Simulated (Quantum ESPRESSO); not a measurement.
# Collinear magnetic orders of LaNiO3 with Quantum ESPRESSO, part 2 of 2

A self-consistent run ends on one state, which hangs on the start. Several orders of LaNiO3 are started in Quantum ESPRESSO and their energies compared.

Quantum ESPRESSO 7.5; PBEsol; plane waves with GBRV 1.5 PBEsol potentials, no spin-orbit coupling.

So far, absolute magnetization (μB): step 2 (run 1, typed as ferro ++) 0.317.

## Step 3: Start 2: antiferro +−

The input, pw.in:

```
&CONTROL
  calculation = 'scf'
  prefix = 'pwscf'
  outdir = './tmp'
  pseudo_dir = './pseudo'
  disk_io = 'nowf'
/
&SYSTEM
  ibrav = 0
  celldm(1) = 8
  nat = 10
  ntyp = 4
  ecutwfc = 40
  ecutrho = 280
  nbnd = 61
  occupations = 'smearing'
  smearing = 'fd'
  degauss = 0.00367493
  nspin = 2
  starting_magnetization(1) = 0
  starting_magnetization(2) = 0.1111
  starting_magnetization(3) = -0.1111
  starting_magnetization(4) = 0
/
&ELECTRONS
  conv_thr = 2d-08
  electron_maxstep = 150
  mixing_beta = 0.3
/
ATOMIC_SPECIES
La    138.9055 la_pbesol_v1.uspp.F.UPF
Ni1    58.6934 ni_pbesol_v1.4.uspp.F.UPF
Ni2    58.6934 ni_pbesol_v1.4.uspp.F.UPF
O      15.9990 o_pbesol_v1.2.uspp.F.UPF
CELL_PARAMETERS alat
   0.6441131495787    0.3718789002916    1.0319636889326
  -0.6441131495787    0.3718789002916    1.0319636889326
   0.0000000000000   -0.7437578006069    1.0319636889326
ATOMIC_POSITIONS crystal
La      0.2500000000    0.2500000000    0.2500000000
La      0.7500000000    0.7500000000    0.7500000000
Ni1     0.0000000000    0.0000000000    0.0000000000
Ni2     0.5000000000    0.5000000000    0.5000000000
O       0.7967000000    0.7033000000    0.2500000000
O       0.2500000000    0.7967000000    0.7033000000
O       0.7033000000    0.2500000000    0.7967000000
O       0.2033000000    0.2967000000    0.7500000000
O       0.7500000000    0.2033000000    0.2967000000
O       0.2967000000    0.7500000000    0.2033000000
K_POINTS automatic
4 4 4 0 0 0
```

The run is started by

```bash
$ OMP_NUM_THREADS=1 mpirun -n 4 pw.x -nk 4 -in pw.in > pw.out
```

The program printed:

```text
[banner, memory and clock lines left out]
Program PWSCF v.7.5 starts

     Message from routine setup:
     using ibrav=0 with symmetry is DISCOURAGED, use correct ibrav instead

     bravais-lattice index     =            0
     lattice parameter (alat)  =       8.0000  a.u.
     unit-cell volume          =     759.3628 (a.u.)^3
     number of atoms/cell      =           10
     number of atomic types    =            4
     number of electrons       =        94.00
     number of Kohn-Sham states=           61
     kinetic-energy cutoff     =      40.0000  Ry
     charge density cutoff     =     280.0000  Ry
     scf convergence threshold =      2.0E-08
     mixing beta               =       0.3000
     number of iterations used =            8  plain     mixing
     Exchange-correlation= SLA  PW   PSX  PSC
                           (   1   4  10   8   0   0   0)

     celldm(1)=   8.000000  celldm(2)=   0.000000  celldm(3)=   0.000000
     celldm(4)=   0.000000  celldm(5)=   0.000000  celldm(6)=   0.000000

     crystal axes: (cart. coord. in units of alat)
               a(1) = (   0.644113   0.371879   1.031964 )
               a(2) = (  -0.644113   0.371879   1.031964 )
               a(3) = (   0.000000  -0.743758   1.031964 )

     reciprocal axes: (cart. coord. in units 2 pi/alat)
               b(1) = (  0.776261  0.448175  0.323009 )
               b(2) = ( -0.776261  0.448175  0.323009 )
               b(3) = ( -0.000000 -0.896349  0.323009 )

     PseudoPot. # 1 for La read from file:
     la_pbesol_v1.uspp.F.UPF
     Pseudo is Ultrasoft + core correction, Zval = 11.0

     PseudoPot. # 2 for Ni read from file:
     ni_pbesol_v1.4.uspp.F.UPF
     Pseudo is Ultrasoft + core correction, Zval = 18.0

     PseudoPot. # 3 for Ni read from file:
     ni_pbesol_v1.4.uspp.F.UPF
     Pseudo is Ultrasoft + core correction, Zval = 18.0

     PseudoPot. # 4 for O  read from file:
     o_pbesol_v1.2.uspp.F.UPF
     Pseudo is Ultrasoft + core correction, Zval =  6.0

     atomic species   valence    mass     pseudopotential
     La               11.00   138.90550     La( 1.00)
     Ni1              18.00    58.69340     Ni( 1.00)
     Ni2              18.00    58.69340     Ni( 1.00)
     O                 6.00    15.99900     O ( 1.00)

     Starting magnetic structure
     atomic species   magnetization
     La              0.000
     Ni1             0.111
     Ni2            -0.111
     O               0.000

      6 Sym. Ops., with inversion, found

   Cartesian axes

     site n.     atom                  positions (alat units)
         1        La     tau(   1) = (   0.0000000  -0.0000000   0.7739728  )
         2        La     tau(   2) = (   0.0000000  -0.0000000   2.3219183  )
         3        Ni1    tau(   3) = (   0.0000000   0.0000000   0.0000000  )
         4        Ni2    tau(   4) = (   0.0000000  -0.0000000   1.5479455  )
         5        O      tau(   5) = (   0.0601602   0.3718789   1.8059365  )
         6        O      tau(   6) = (  -0.3521367  -0.1338392   1.8059365  )
         7        O      tau(   7) = (   0.2919765  -0.2380397   1.8059365  )
         8        O      tau(   8) = (  -0.0601602  -0.3718789   1.2899546  )
         9        O      tau(   9) = (   0.3521367   0.1338392   1.2899546  )
        10        O      tau(  10) = (  -0.2919765   0.2380397   1.2899546  )

     number of k points=    14  Fermi-Dirac smearing, width (Ry)=  0.0037
                       cart. coord. in units 2pi/alat
        k(    1) = (   0.0000000   0.0000000   0.0000000), wk =   0.0156250
        k(    2) = (  -0.0000000  -0.2240873   0.0807522), wk =   0.0937500
        k(    3) = (   0.0000000   0.4481746  -0.1615044), wk =   0.0468750
        k(    4) = (  -0.1940653  -0.1120436   0.1615044), wk =   0.0937500
        k(    5) = (  -0.1940653   0.5602182  -0.0807522), wk =   0.0937500
        [... 9 further k-points ...]

     Dense  grid:    60097 G-vectors     FFT dimensions: (  60,  60,  60)

     Smooth grid:    25971 G-vectors     FFT dimensions: (  45,  45,  45)

     Check: negative core charge=   -0.000007
     Generating pointlists ...
     new r_m :   0.2409 (alat units)  1.9270 (a.u.) for type    1
     new r_m :   0.1883 (alat units)  1.5067 (a.u.) for type    2
     new r_m :   0.1883 (alat units)  1.5067 (a.u.) for type    3
     new r_m :   0.1883 (alat units)  1.5067 (a.u.) for type    4

     Initial potential from superposition of free atoms

     starting charge      89.9412, renormalised to      94.0000

     negative rho (up, down):  7.933E-02 7.933E-02
     Starting wfcs are   90 randomized atomic wfcs

     Self-consistent Calculation

     iteration #  1     ecut=    40.00 Ry     beta= 0.30
     Davidson diagonalization with overlap
     ethr =  1.00E-02,  avg # of iterations =  2.1

     total energy              =   -1041.74737801 Ry
     estimated scf accuracy    <      98.47693868 Ry

     total magnetization       =     0.00 Bohr mag/cell
     absolute magnetization    =     1.33 Bohr mag/cell

     iteration #  2     ecut=    40.00 Ry     beta= 0.30
     Davidson diagonalization with overlap
     ethr =  1.00E-02,  avg # of iterations =  5.0

     total energy              =   -1087.71154574 Ry
     estimated scf accuracy    <      59.71996515 Ry

     total magnetization       =     0.00 Bohr mag/cell
     absolute magnetization    =     0.21 Bohr mag/cell

     [... further iterations left out ...]

     iteration # 19     ecut=    40.00 Ry     beta= 0.30
     Davidson diagonalization with overlap
     ethr =  5.55E-10,  avg # of iterations =  2.0

     negative rho (up, down):  5.835E-02 5.835E-02

     total energy              =   -1084.68361561 Ry
     estimated scf accuracy    <       0.00000033 Ry

     total magnetization       =     0.00 Bohr mag/cell
     absolute magnetization    =     0.00 Bohr mag/cell

     iteration # 20     ecut=    40.00 Ry     beta= 0.30
     Davidson diagonalization with overlap
     ethr =  3.50E-10,  avg # of iterations =  4.0

     negative rho (up, down):  5.837E-02 5.837E-02

     Magnetic moment per site  (integrated on atomic sphere of radius R)
     atom   1 (R=0.241)  charge=  6.5430  magn=  0.0000
     atom   2 (R=0.241)  charge=  6.5430  magn=  0.0000
     atom   3 (R=0.188)  charge= 15.2746  magn=  0.0001
     atom   4 (R=0.188)  charge= 15.2746  magn=  0.0000
     atom   5 (R=0.188)  charge=  5.2855  magn=  0.0000
     atom   6 (R=0.188)  charge=  5.2855  magn=  0.0000
     atom   7 (R=0.188)  charge=  5.2855  magn=  0.0000
     atom   8 (R=0.188)  charge=  5.2855  magn=  0.0000
     atom   9 (R=0.188)  charge=  5.2855  magn=  0.0000
     atom  10 (R=0.188)  charge=  5.2855  magn=  0.0000

     End of self-consistent calculation

     [... lines left out ...]
     the Fermi energy is    13.1109 ev

!    total energy              =   -1084.68361580 Ry
     estimated scf accuracy    <       0.00000002 Ry
     smearing contrib. (-TS)   =      -0.00304379 Ry
     internal energy E=F+TS    =   -1084.68057201 Ry

     The total energy is F=E-TS. E is the sum of the following terms:
     one-electron contribution =    -591.32176179 Ry
     hartree contribution      =     357.81033155 Ry
     xc contribution           =    -211.50194344 Ry
     ewald contribution        =    -639.66719833 Ry

     total magnetization       =     0.00 Bohr mag/cell
     absolute magnetization    =     0.00 Bohr mag/cell

     convergence has been achieved in  20 iterations
```

Elapsed: 76 s, on 4 MPI ranks of Intel Xeon Platinum 8488C (Sapphire Rapids), shared host; peak memory 1.2 GiB; 5 min of CPU time.

Spin moment in the atom's sphere by atom:

| atom | spin moment in the atom's sphere (μB) |
| --- | --- |
| La1 | 0.0000 |
| La2 | 0.0000 |
| Ni3 | 0.0001 |
| Ni4 | 0.0000 |
| O5 | 0.0000 |
| O6 | 0.0000 |
| O7 | 0.0000 |
| O8 | 0.0000 |
| O9 | 0.0000 |
| O10 | 0.0000 |

This step gave:

| Property | Result |
| --- | --- |
| smearing term TS | 0.04141 eV |
| magnetization | 0 μB |
| absolute magnetization | 0 μB |
| final state | non-magnetic |

Valence density in the ac plane of the conventional cell at fractional y = 0.000, with atoms of La and Ni and O within 0.2 Å of it. It is the smooth field of the valence electrons, not physical close to the nuclei.

Values in e/Å³, 24 rows by 15 columns, each cell a mean:
```
20  6  1  0  0  0  0  0  0  0  0  0  1  2 14
 1  0  0  0  0  0  0  0  0  1  1  2  1  0  1
 0  0  0  0  0  0  0  0  0  1  1  1  1  0  0
 0  0  0  0  0  0  0  0  0  0  0  0  0  0  0
 1  1  1  0  0  1  1  1  1  0  0  0  0  1  1
 0  1  1  0  1  2  6  6  2  0  0  0  1  2  0
 1  2  1  0  0  2  4  4  2  0  0  0  1  2  1
 1  1  0  0  0  0  1  1  0  0  0  0  0  1  1
 0  0  0  0  0  0  0  0  0  0  0  0  0  0  0
 0  0  0  0  0  0  0  0  0  1  2  2  1  0  0
 2  1  0  0  0  0  0  0  0  1  1  1  1  1  2
30 10  1  0  0  0  0  0  0  0  0  0  0  3 22
20  6  1  0  0  0  0  0  0  0  0  0  0  2 14
 1  1  1  1  2  1  0  0  0  0  0  0  0  0  1
 0  0  0  1  1  1  0  0  0  0  0  0  0  0  0
 0  0  0  0  0  0  0  0  0  0  0  0  0  0  0
 1  1  1  0  0  0  0  1  1  1  0  0  0  1  1
 0  1  1  0  0  0  1  4  6  4  1  0  1  2  0
 1  2  1  0  0  0  1  3  5  3  1  0  1  2  1
 1  1  0  0  0  0  0  0  1  0  0  0  0  1  1
 0  0  0  0  0  0  0  0  0  0  0  0  0  0  0
 0  0  1  1  2  1  0  0  0  0  0  0  0  0  0
 2  1  1  1  1  1  0  0  0  0  0  0  0  1  2
30  9  1  0  0  0  0  0  0  0  0  0  0  3 23
```
Columns run along a (5.5 Å), rows up along c (13.1 Å), edges of the conventional cell, whose origin can differ from the input's. Atoms in or near the plane, at fractional coordinates: La at (0.00, 0.25), La at (0.00, 0.75), Ni at (0.00, 0.00), Ni at (0.00, 0.50), O at (0.55, 0.25), O at (0.45, 0.75).

## Step 4: Energies of the orders

An order is kept where moments of 0.15 μB or more survive with the typed signs; meshes match where a doubled cell samples the same k points as the first cell.

Weakly magnetic means a largest site moment between 0.06 and 0.15 μB, which need not be converged. Orders:

| start | final state | typed order kept | energy over the lowest (meV a seeded atom) | largest site moment (μB) | net moment (μB a cell of the first run) | mesh matched | CPU time (s) |
| --- | --- | --- | --- | --- | --- | --- | --- |
| ferro ++ | weakly magnetic | no | 0 | 0.1177 | 0.3078 | yes | 519 |
| antiferro +- | non-magnetic | no | 0.357 | 0 | 0 | yes | 301.7 |

## Step 5: Summary of results

| Quantity | Value |
| --- | --- |
| lowest state found | weakly magnetic (from ferro ++) |
| largest site moment | 0.118 μB |
| state without moments | 0.357 meV a seeded atom higher |

What this shows: At this level spin polarisation gains little. The lowest state keeps only a weak moment of 0.12 μB, which mesh, smearing and threshold can make or remove. 1 start lost its moments. This is the lowest of 2 collinear or spinless starts, no proof of the ground state. No Hubbard term acts here. In such compounds local and semilocal functionals without one often delocalise the d electrons, and can shrink or lose moments and miss the size, sign and order of the couplings. The smearing term is large for its width, so states at the Fermi level are partly filled: at this level the cell is a metal or has a gap of a few widths at most.

[Logs and program files are shortened in this print: banners, set-up blocks, solver, clock and traceback lines can be left out without a mark of their own.]

[Logs are printed without paths, hosts, clocks, repeated set-up lines and the standing remarks that a program may print on its own settings, such as how far it seeks lower states.]

[Hosts, paths, dates, database ids (printed as entryN), source tags and the programs' standing remarks are cut or masked in the printed files.]

[Where a cell is said to come from a database of computed structures, the database is the Materials Project.]
